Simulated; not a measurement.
# Charge state −1 of Na_Mg in MgO (Fm-3m)

One charge state (−1) of a substitutional impurity in MgO (Fm-3m), run in a cell of 54 host atoms with 1 Mg taken out and 1 Na put in.

Calculated with an electronic-structure code; plane-wave PAW DFT, r2SCAN; relaxation and single points of a defect supercell at fixed charge in a uniform background.

## (1) Set-up

The cell holds 54 atoms: 26 Mg, 27 O and 1 Na. Cell: a = 8.925 Å, b = 8.925 Å, c = 8.925 Å, α = 60.0°, β = 60.0°, γ = 60.0°. It derives from MgO (space group Fm-3m). Nearest the centre at fractional (0.667, 0.667, 0.333): Na51 at 0.00 Å, O28 at 2.10 Å, O44 at 2.10 Å, O32 at 2.10 Å, O34 at 2.10 Å, O46 at 2.10 Å, O50 at 2.10 Å, Mg9 at 2.98 Å. The cell carries charge −1.

Screening for the image-charge correction: ε∞ = 3.24, ε0 = 10.37, from a response run on this crystal (DFPT, PBEsol) at that run's own cell.

The cell's shortest repeat is 8.9 Å.

## (2) Relaxation, r2SCAN

Each atom starts 0.05 Å or so off its site in a random direction: a symmetric start keeps its symmetry, and would miss off-centre moves and Jahn–Teller distortions. Forces are taken at one point at (¼, ¼, ¼). The cell holds 1 electron more than the neutral one, with a uniform background that keeps it neutral on the whole.

qm1.relax/input.yaml reads:

```yaml
crystal:
  lattice:
    - [0.0, 6.31124291, 6.31124291]
    - [6.31124291, 0.0, 6.31124291]
    - [6.31124291, 6.31124291, 0.0]
  atoms:
    - { symbol: Mg, position: [0.0, 0.0, 0.0] }
    - { symbol: O, position: [0.16666667, 0.16666667, 0.16666667] }
    - { symbol: Mg, position: [0.0, 0.0, 0.33333333] }
    - { symbol: O, position: [0.16666667, 0.16666667, 0.5] }
    - { symbol: Mg, position: [0.0, 0.0, 0.66666667] }
    - { symbol: O, position: [0.16666667, 0.16666667, 0.83333333] }
    - { symbol: Mg, position: [0.0, 0.33333333, 0.0] }
    - { symbol: O, position: [0.16666667, 0.5, 0.16666667] }
    - { symbol: Mg, position: [0.0, 0.33333333, 0.33333333] }
    - { symbol: O, position: [0.16666667, 0.5, 0.5] }
    - { symbol: Mg, position: [0.0, 0.33333333, 0.66666667] }
    - { symbol: O, position: [0.16666667, 0.5, 0.83333333] }
    - { symbol: Mg, position: [0.0, 0.66666667, 0.0] }
    - { symbol: O, position: [0.16666667, 0.83333333, 0.16666667] }
    - { symbol: Mg, position: [0.0, 0.66666667, 0.33333333] }
    - { symbol: O, position: [0.16666667, 0.83333333, 0.5] }
    - { symbol: Mg, position: [0.0, 0.66666667, 0.66666667] }
    - { symbol: O, position: [0.16666667, 0.83333333, 0.83333333] }
    - { symbol: Mg, position: [0.33333333, 0.0, 0.0] }
    - { symbol: O, position: [0.5, 0.16666667, 0.16666667] }
    - { symbol: Mg, position: [0.33333333, 0.0, 0.33333333] }
    - { symbol: O, position: [0.5, 0.16666667, 0.5] }
    - { symbol: Mg, position: [0.33333333, 0.0, 0.66666667] }
    - { symbol: O, position: [0.5, 0.16666667, 0.83333333] }
    - { symbol: Mg, position: [0.33333333, 0.33333333, 0.0] }
    - { symbol: O, position: [0.5, 0.5, 0.16666667] }
    - { symbol: Mg, position: [0.33333333, 0.33333333, 0.33333333] }
    - { symbol: O, position: [0.5, 0.5, 0.5] }
    - { symbol: Mg, position: [0.33333333, 0.33333333, 0.66666667] }
    - { symbol: O, position: [0.5, 0.5, 0.83333333] }
    - { symbol: Mg, position: [0.33333333, 0.66666667, 0.0] }
    - { symbol: O, position: [0.5, 0.83333333, 0.16666667] }
    - { symbol: Mg, position: [0.33333333, 0.66666667, 0.33333333] }
    - { symbol: O, position: [0.5, 0.83333333, 0.5] }
    - { symbol: Mg, position: [0.33333333, 0.66666667, 0.66666667] }
    - { symbol: O, position: [0.5, 0.83333333, 0.83333333] }
    - { symbol: Mg, position: [0.66666667, 0.0, 0.0] }
    - { symbol: O, position: [0.83333333, 0.16666667, 0.16666667] }
    - { symbol: Mg, position: [0.66666667, 0.0, 0.33333333] }
    - { symbol: O, position: [0.83333333, 0.16666667, 0.5] }
    - { symbol: Mg, position: [0.66666667, 0.0, 0.66666667] }
    - { symbol: O, position: [0.83333333, 0.16666667, 0.83333333] }
    - { symbol: Mg, position: [0.66666667, 0.33333333, 0.0] }
    - { symbol: O, position: [0.83333333, 0.5, 0.16666667] }
    - { symbol: Mg, position: [0.66666667, 0.33333333, 0.33333333] }
    - { symbol: O, position: [0.83333333, 0.5, 0.5] }
    - { symbol: Mg, position: [0.66666667, 0.33333333, 0.66666667] }
    - { symbol: O, position: [0.83333333, 0.5, 0.83333333] }
    - { symbol: Mg, position: [0.66666667, 0.66666667, 0.0] }
    - { symbol: O, position: [0.83333333, 0.83333333, 0.16666667] }
    - { symbol: Na, position: [0.66666667, 0.66666667, 0.33333333] }
    - { symbol: O, position: [0.83333333, 0.83333333, 0.5] }
    - { symbol: Mg, position: [0.66666667, 0.66666667, 0.66666667] }
    - { symbol: O, position: [0.83333333, 0.83333333, 0.83333333] }
  host:
    repeats: [3, 3, 3]
    atoms:
      - { symbol: Mg, position: [0.0, 0.0, 0.0] }
      - { symbol: O, position: [0.5, 0.5, 0.5] }
total_charge: -1
basis:
  ecutwfc: 500
  xc_grid: 2
hamiltonian:
  xc: r2scan
  pseudopotentials: { kind: paw, paw: { folder: soft_1 } }
kpoints:
  mp_grid: { grid: [1, 1, 1], shift: [0.25, 0.25, 0.25] }
scf:
  occupations: { method: fixed }
  max_iter: 100
output:
  forces: true
  charged_corrections:
    epsilon: 3.24
    static_epsilon: 10.37
    defect_position: [0.666667, 0.666667, 0.333333]
relax:
  f_tol: 0.02
  max_steps: 80
  random_displacement: { amplitude: 0.05, seed: 9254 }
checkpoint:
  write: "../qm1.relax.run"
  compress: false
  write_wavefunctions: true
  write_every: 100000
```

On the command line:

```
dft run input.yaml --threads 4 --pin off --max-ram 7536MiB --backend cpu --events-out ev --progress --plain --runs-dir out
```

Numbers of over 12 decimals in the logs are rounded to 6 here.

Output:

```text
[... repeated set-up lines and file paths are left out, and long positions are rounded to six places ...]
Engine: dft, x86_64-unknown-linux-gnu
Pseudopotentials: kind: paw
Pseudopotential: Mg, paw, valence charge 10, recommended cutoff 500 eV (meta_gga), soft_1/Mg.paw
Pseudopotential: O, paw, valence charge 6, recommended cutoff 500 eV (meta_gga), soft_1/O.paw
Pseudopotential: Na, paw, valence charge 9, recommended cutoff 500 eV (meta_gga), soft_1/Na.paw
Functional definition: r2SCAN
  parameter k0 = 0.174
  parameter k1 = 0.065
  parameter a1 = 4.9479
  exchange = r2scan_x(k0 = k0, k1 = k1, a1 = a1)
  correlation = r2scan_c
Crystal: 54 atoms, lattice volume = 502.776 Å³
Basis set: ecut = 500 eV, 12675 PW (Γ), exchange–correlation on 144×144×144 points (8 copies of the dense FFT grid, shifted against one another)
Bands: 270, of which v1, the nominal top of the filled ones, is band 216 counted from 1 (215 counted from 0)
Symmetry: 1 space group operations
k-points: 1
Non-local potential: Mg, projectors of the file, l = 0: 3, l = 1: 2, l = 2: 1
Non-local potential: O, projectors of the file, l = 0: 2, l = 1: 2, l = 2: 1
Non-local potential: Na, projectors of the file, l = 0: 3, l = 1: 2, l = 2: 1
PAW form: soft (Blöchl's): semilocal exchange-correlation on the pseudo side does not see the compensation charge
PAW frozen core: Mg, regenerated for the run's functional (the file was generated under x = pbe(κ = 0.804, μ = 0.219515), c = pbe(β = 0.066725))
PAW frozen core: O, regenerated for the run's functional (the file was generated under x = pbe(κ = 0.804, μ = 0.219515), c = pbe(β = 0.066725))
PAW frozen core: Na, regenerated for the run's functional (the file was generated under x = pbe(κ = 0.804, μ = 0.219515), c = pbe(β = 0.066725))
PAW one-centre angular grid: Mg, 302 points (default); XC on 224 Gauss nodes
PAW one-centre angular grid: O, 302 points (default); XC on 160 Gauss nodes
PAW one-centre angular grid: Na, 302 points (default); XC on 317 of its mesh's 2451 points in the sphere
Initial density: superposition of atomic densities (chi_scale 0.1, normalization cell, long waves kept (reshape's long-wave potential 0.05 eV rms))
Initial wavefunctions: pseudopotential atomic-orbital guess
Functional: x = r2scan, c = r2scan; τ floored in thin density (d = 2e-4 eV/Å³)
SCF iter   1: F=—  HF=-66991.152902 eV  |F-HF|=—  |Δ(HF+E_count)|=         —  Δρ=7.60e-2  dr2=1.66e1  dr2_τ=1.95e0  ethr=3.10e-3  ⟨swp⟩=5.0  Hψ=765  notcnv=0  defer=52
preconditioner: auto → Resta (q_TF=auto, 2.660 Å⁻¹)  ε∞=3.0  [insulator: Δε(μ)=5.388 eV  Ē_g=17.197 eV  n_scr=168 (ndim 8)  ℏωp=24.3 eV  f_vac=0.000  ε∞_Penn≈3.0]
SCF iter   2: F=—  HF=-66998.397372 eV  |F-HF|=—  |Δ(HF+E_count)|=    7.24e0  Δρ=3.88e-2  dr2=4.95e0  dr2_τ=2.63e-1  ethr=3.10e-3  ⟨swp⟩=2.0  Hψ=485  notcnv=0  defer=47
SCF iter   3: F=—  HF=-67001.705142 eV  |F-HF|=—  |Δ(HF+E_count)|=    3.31e0  Δρ=1.00e-2  dr2=2.98e-1  dr2_τ=4.30e-2  ethr=1.14e-3  ⟨swp⟩=3.0  Hψ=443  notcnv=0  defer=52
SCF iter   4: F=—  HF=-67001.864808 eV  |F-HF|=—  |Δ(HF+E_count)|=   1.60e-1  Δρ=3.80e-3  dr2=5.57e-2  dr2_τ=7.89e-3  ethr=6.90e-5  ⟨swp⟩=3.0  Hψ=380  notcnv=0  defer=52
SCF iter   5: F=—  HF=-67001.860750 eV  |F-HF|=—  |Δ(HF+E_count)|=   4.06e-3  Δρ=8.05e-4  dr2=1.79e-3  dr2_τ=1.81e-4  ethr=1.29e-5  ⟨swp⟩=2.0  Hψ=335  notcnv=0  defer=52
SCF iter   6: F=—  HF=-67001.863859 eV  |F-HF|=—  |Δ(HF+E_count)|=   3.11e-3  Δρ=3.13e-4  dr2=3.50e-4  dr2_τ=4.22e-5  ethr=4.15e-7  ⟨swp⟩=2.0  Hψ=417  notcnv=0  defer=52
SCF iter   7: F=-67001.863842 eV  HF=-67001.863836 eV  |F-HF|=6.32e-6  |Δ(HF+E_count)|=   2.38e-5  Δρ=5.39e-5  dr2=6.94e-6  dr2_τ=1.14e-6  ethr=2.31e-9  ⟨swp⟩=3.0  Hψ=929  notcnv=0
SCF 1 converged in 7 iterations: F = -67001.863842 eV  dr2 = 6.94e-6
  greatest PAW one-centre occupation: 1.002 electrons in one spin orbital (limit 2), on the Na atom at site 50 (counted from 0), in its partial waves of l = 0
relax step   1: F+E_penalty+E_count = -67001.86384197 eV  Δ(F+E_penalty+E_count) = +0.000e0 eV  max|allowed force component| = 2.308e0 eV/Å  Δτ_max = 0.0000 Å  (7 SCF iters, dr2 threshold 1.00e-5 eV, accepted)
[... the SCF cycles and remarks between the steps are left out from here to the last step ...]
relax step   2: F+E_penalty+E_count = -67003.03782904 eV  Δ(F+E_penalty+E_count) = -1.174e0 eV  max|allowed force component| = 8.734e-1 eV/Å  Δτ_max = 0.0859 Å  (6 SCF iters, dr2 threshold 1.00e-4 eV, accepted)
relax step   3: F+E_penalty+E_count = -67003.37406183 eV  Δ(F+E_penalty+E_count) = -3.362e-1 eV  max|allowed force component| = 2.748e-2 eV/Å  Δτ_max = 0.0522 Å  (6 SCF iters, dr2 threshold 4.77e-5 eV, accepted)
relax step   4: F+E_penalty+E_count = -67003.37406290 eV  Δ(F+E_penalty+E_count) = -1.078e-6 eV  max|allowed force component| = 2.739e-2 eV/Å  Δτ_max = 0.0000 Å  (3 SCF iters, accepted)
SCF iter   1: F=—  HF=-67003.373719 eV  |F-HF|=—  |Δ(HF+E_count)|=         —  Δρ=1.58e-4  dr2=8.75e-5  dr2_τ=9.78e-4  ethr=2.61e-7  ⟨swp⟩=4.0  Hψ=478  notcnv=0  defer=52
SCF iter   2: F=—  HF=-67003.374296 eV  |F-HF|=—  |Δ(HF+E_count)|=   5.76e-4  Δρ=8.79e-5  dr2=2.96e-5  dr2_τ=1.83e-6  ethr=2.03e-8  ⟨swp⟩=2.0  Hψ=399  notcnv=0  defer=52
SCF iter   3: F=—  HF=-67003.374298 eV  |F-HF|=—  |Δ(HF+E_count)|=   2.26e-6  Δρ=2.12e-5  dr2=1.18e-6  dr2_τ=3.03e-7  ethr=6.85e-9  ⟨swp⟩=2.0  Hψ=441  notcnv=0  defer=52
SCF iter   4: F=—  HF=-67003.374298 eV  |F-HF|=—  |Δ(HF+E_count)|=   2.57e-7  Δρ=9.68e-6  dr2=2.02e-7  dr2_τ=2.55e-8  ethr=2.74e-10  ⟨swp⟩=2.0  Hψ=415  notcnv=0  defer=52
SCF iter   5: F=-67003.374298 eV  HF=-67003.374299 eV  |F-HF|=1.87e-8  |Δ(HF+E_count)|=   1.23e-7  Δρ=3.71e-6  dr2=4.55e-8  dr2_τ=6.15e-9  ethr=2.31e-11  ⟨swp⟩=4.0  Hψ=817  notcnv=0
SCF 5 converged in 5 iterations: F = -67003.374298 eV  dr2 = 4.55e-8
relax step   5: F+E_penalty+E_count = -67003.37429849 eV  Δ(F+E_penalty+E_count) = -2.356e-4 eV  max|allowed force component| = 5.882e-4 eV/Å  Δτ_max = 0.0019 Å  (5 SCF iters, accepted)
NSCF: frozen V_eff on 1 k-points
the band table was solved once a step of the walk had ended and its energy, with any forces and stress, was formed, with the checks that follow a solve (1106 applications of the Hamiltonian). They found nothing against the state; [...]
iter 1 solved again at ethr=1.05e-11 eV; its pass at ethr=3.10e-3 eV (dr2=4.52e-8 eV) is discarded
SCF iter   1: F=—  HF=-67003.374299 eV  |F-HF|=—  |Δ(HF+E_count)|=         —  Δρ=3.70e-6  dr2=4.54e-8  dr2_τ=6.14e-9  ethr=1.05e-11  ⟨swp⟩=1.0  Hψ=751  notcnv=0
SCF iter   2: F=-67003.374299 eV  HF=-67003.374299 eV  |F-HF|=3.48e-9  |Δ(HF+E_count)|=   2.34e-9  Δρ=1.30e-6  dr2=5.24e-9  dr2_τ=1.13e-9  ethr=1.05e-11  ⟨swp⟩=3.0  Hψ=598  notcnv=0
SCF 6 converged in 2 iterations: F = -67003.374299 eV  dr2 = 5.24e-9
NSCF: frozen V_eff on 1 k-points
the band table was solved once a step of the walk had ended and its energy, with any forces and stress, was formed, with the checks that follow a solve (790 applications of the Hamiltonian). They found nothing against the state; [...]
SCF converged after 2 iterations
Free energy (F): -67003.374299 eV
Harris-Foulkes:  -67003.374299 eV  (|F-HF|=3.48e-9)
Internal energy: -67003.374299 eV  (E = F + TS)
E sigma→0 (E₀):  -67003.374299 eV
Fermi energy:    7.665096 eV
--- Per-component energies (eV) ---
  E_band       = -8312.916719
  E_kinetic    = 6664.464404
  E_local      = -45555.310021  (includes V_loc(G=0)·N_el)
  E_nonlocal   = 6749.043480
  E_hartree    = 15143.615202
  E_xc         = -2684.704403
  E_vxc        = -3868.583796  (∫ρ·V_xc dr)
  E_paw        = -12663.165472  (= ΣΔE_a)
  E_vpaw       = -2837.457223  (= ΣTr[D̂ρ^β])
  E_aug_tail   = 0.007674  (compensation charges beyond the density's cutoff)
  E_vtau       = 247.688597  (kinetic-family band-sum trace: ∫τ·v_τ [+ j·A + Jᵃ·Aᵃ] dr)
  E_ewald      = -34655.755073
  E_core_change = -1.570087  (= ΣΔE_core)
  E_smearing   = -0.000000  (= −TS)
  E_closure    = 0.000000  (closes the sum)
  E_deformation_potential = -18.310815  (in the stress; not in F)
  Σ components = -67003.374299   (vs F -67003.374299, Δ=0.00e0)
--- Forces (eV/Å), atoms counted from 1 ---
  atom   1  Mg     0.00000437     0.00039740    -0.00038692
  atom   2  O      0.00004504     0.00029355    -0.00039025
  [... 25 atoms left out ...]
  atom  28  O      0.00002869     0.00049103    -0.00033938
  [... 3 atoms left out ...]
  atom  32  O     -0.00008622     0.00041608    -0.00056774
  [... 1 atom left out ...]
  atom  34  O     -0.00033375     0.00039183    -0.00041327
  atom  35  Mg    -0.00031320     0.00053847     0.00016921
  [... 8 atoms left out ...]
  atom  44  O      0.00059453     0.00019850    -0.00037084
  [... 1 atom left out ...]
  atom  46  O      0.00017339     0.00073232    -0.00033219
  atom  47  Mg     0.00010368    -0.00012671     0.00006936
  [... 2 atoms left out ...]
  atom  50  O      0.00023982     0.00034941    -0.00054742
  atom  51  Na     0.00036074     0.00083644    -0.00083327
  [... 1 atom left out ...]
  atom  53  Mg    -0.00007874     0.00028258    -0.00009211
  [... 1 atom left out ...]
  max |Σ_I F_I| component: 2.51e-2 eV/Å
--- Charged-cell corrections in eV (Makov–Payne, q = -1.000 e, ε = 10.370) ---
  F (periodic)     = -67003.374299  (uncorrected; the corrections below are reported, never added to it)
  E_corr1          = +0.252188  (monopole, q²α_M/2εL)
  F Makov-Payne    = -67003.122111  (F + E_corr1; no measured alignment; for a localised charge, not one spread in a band: unchecked)
  no potential alignment in this run, which stands beside a crystal: run the host's input off dft write-host-input, and read the two finished runs by dft place-levels (neither reads a slab, a wire or a sheet, whose cell leaves a vacuum)
--- Band table (eV) ---
  k-point 0: bands = ["-67.4649", "-67.4648", "-67.4625", "-67.4625", [... 262 left out ...] "21.1840", "21.3434", "21.4270", "21.4562"]
--- Relaxed structure (5 steps of the walk, 5 accepted, 0 SCFs on fresh bases) ---
  F+E_penalty+E_count = -67003.37429849 eV   max|allowed force component| = 5.882e-4 eV/Å
  atoms:
    - { symbol: Mg, position: [0.000188, -0.000139, 0.000313] }
    - { symbol: O, position: [0.166633, 0.166305, 0.167474] }
    [... 25 atoms left out ...]
    - { symbol: O, position: [0.491731, 0.491407, 0.508692] }
    [... 3 atoms left out ...]
    - { symbol: O, position: [0.491739, 0.841160, 0.158943] }
    [... 1 atom left out ...]
    - { symbol: O, position: [0.491792, 0.841222, 0.508751] }
    - { symbol: Mg, position: [0.335777, 0.666310, 0.664711] }
    [... 8 atoms left out ...]
    - { symbol: O, position: [0.841489, 0.491406, 0.158938] }
    [... 1 atom left out ...]
    - { symbol: O, position: [0.841547, 0.491468, 0.508747] }
    - { symbol: Mg, position: [0.666641, 0.335448, 0.664711] }
    [... 2 atoms left out ...]
    - { symbol: O, position: [0.841545, 0.841218, 0.158998] }
    - { symbol: Na, position: [0.666641, 0.666305, 0.333853] }
    [... 1 atom left out ...]
    - { symbol: Mg, position: [0.666622, 0.666294, 0.664684] }
    [... 1 atom left out ...]
```

The job ended after 41 s (4 threads of Intel Xeon Platinum 8375C at 2.90GHz (Ice Lake), shared host; peak memory 1.6 GiB; 2.4 min of CPU time).

Relaxation path:

```csv
step,energy less that of the first step (eV),largest force component (eV/Å)
1,0.0000,2.3081
2,-1.1740,0.8734
3,-1.5102,0.0275
4,-1.5102,0.0274
5,-1.5105,0.0006
```

The atoms that moved most (Å, from the sites as typed, ahead of the random displacement, the mean shift of all atoms taken out):

```csv
atom,dx,dy,dz,length
O44,-0.104,0.000,0.000,0.104
O34,0.104,0.000,0.000,0.104
O28,0.000,0.000,-0.104,0.104
O50,0.000,0.000,0.104,0.104
O32,0.000,-0.104,0.000,0.104
O46,0.000,0.104,0.000,0.104
Mg39,-0.016,0.000,-0.016,0.022
Mg15,0.000,-0.016,-0.016,0.022
```

The largest force component ends at 0.0006 eV/Å, within the tolerance of 0.02 eV/Å. The energy fell by 1.51 eV, counted from the randomly displaced start.

Neighbours of Na51 at the end:

```csv
atom,distance (Å)
O46,2.208
O28,2.208
O32,2.208
O44,2.208
O34,2.208
O50,2.208
Mg15,2.953
Mg53,2.953
Mg33,2.953
Mg39,2.953
Mg45,2.953
Mg49,2.953
Mg47,2.953
Mg9,2.953
Mg13,2.953
Mg35,2.953
```

(Continued in part 2 of 2.)

[Logs are printed without paths, hosts, clocks, repeated set-up lines and the standing remarks that a program may print on its own settings, such as how far it seeks lower states.]

[Hosts, paths, dates, database ids (printed as entryN), source tags and the programs' standing remarks are cut or masked in the printed files.]

[A defect's name tells the site on which it was built; relaxed atoms can leave that site.]

[For some hosts the program warned that the k-mesh of the response run may be too coarse for force constants and the static dielectric constant; such warnings are not shown here.]
